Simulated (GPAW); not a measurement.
A computed N K-edge spectrum of one site in a crystal of N and Nb, with its zero at a photon energy of about 395.0 eV (raw 402.7 eV, less 7.8 eV of added terms; LDA puts this hole about 4 eV below PBE, itself good to a few eV). Method: GPAW, LDA, excited-electron core hole (neutral cell) in a small cell, dipole transitions, broadening that rises with energy.

Energy from the lowest empty level; intensity scaled to a mean of 1 over the first 20 eV:

```csv
E (eV),intensity
-2.0,0.00
-1.4,0.00
-0.8,0.03
-0.2,0.56
0.4,2.00
1.0,2.62
1.6,2.47
2.2,1.81
2.8,1.47
3.4,1.68
4.0,1.75
4.6,1.57
5.2,1.23
5.8,0.73
6.4,0.61
7.0,0.65
7.6,0.68
8.2,0.72
8.8,0.74
9.4,0.81
10.0,0.93
10.6,0.94
11.2,0.86
11.8,0.78
12.4,0.77
13.0,0.81
13.6,0.79
14.2,0.73
14.8,0.68
15.4,0.66
16.0,0.65
16.6,0.61
17.2,0.54
17.8,0.47
18.4,0.43
19.0,0.44
19.6,0.48
20.2,0.54
20.8,0.59
21.4,0.64
22.0,0.68
22.6,0.70
23.2,0.71
23.8,0.72
24.4,0.72
25.0,0.73
25.6,0.75
26.2,0.77
26.8,0.79
27.4,0.80
28.0,0.79
28.6,0.77
29.2,0.74
29.8,0.71
30.4,0.69
31.0,0.68
31.6,0.69
```

**Question.** What surroundings does the absorber have?

A K edge sees empty p states; the first features are N p mixed into the empty d states of the Nb neighbours, and the broad ones above probably into the cations' higher empty bands. It is atom 3 of Nb2N (P-3m1), with 6 Nb at 2.18 Å (octahedral, site symmetry -3m). Its main maxima below 24 eV lie at 1.2 eV (2.66), 3.8 eV (1.79) and 10.4 eV (0.96). A near-edge spectrum doesn't fix the structure by itself; it is matched against candidates. The holes are only 5.5 Å apart, so the shape is probably not converged with cell size; no larger cell was run here. The mesh is coarse (0.28 Å⁻¹ between points), so small maxima may be mesh ripples. Lifetime broadening is put in by hand, and intensities beyond about 20 eV depend on it and on the partial waves; weight that the partial waves miss at high energy is lost. The structure is a computed Materials Project entry and may be a hypothetical form.

Measured cost of the runs behind these results (GPAW, LDA, Nb2N, cutoff 500 eV), all on 2 MPI ranks of Arm Neoverse V2, shared host:

| run | atoms | k-mesh | spectrum's k-mesh | empty bands | core hole | wall time |
| --- | --- | --- | --- | --- | --- | --- |
| SCF | 3 | 9×9×5 | – | – | – | 23 s |
| core-level spectrum | 9 | 4×4×4 | 5×5×5 | 108 | XCH | 7.7 min |

[Banner, clock and machine lines of the logs are left out without a mark of their own.]

[Logs are printed without paths, hosts, clocks, repeated set-up lines and the standing remarks that a program may print on its own settings, such as how far it seeks lower states.]

[Hosts, paths, dates, database ids (printed as entryN), source tags and the programs' standing remarks are cut or masked in the printed files.]

[Lists of maxima count a maximum above −3 eV only where it reaches 4 % of the highest in the window and stands out from its surroundings by 2 % of it (1.5 % where it reaches 55 %); shoulders and weaker maxima are passed over, and of the rest the first, up to two pre-edge ones and the few strongest are named.]
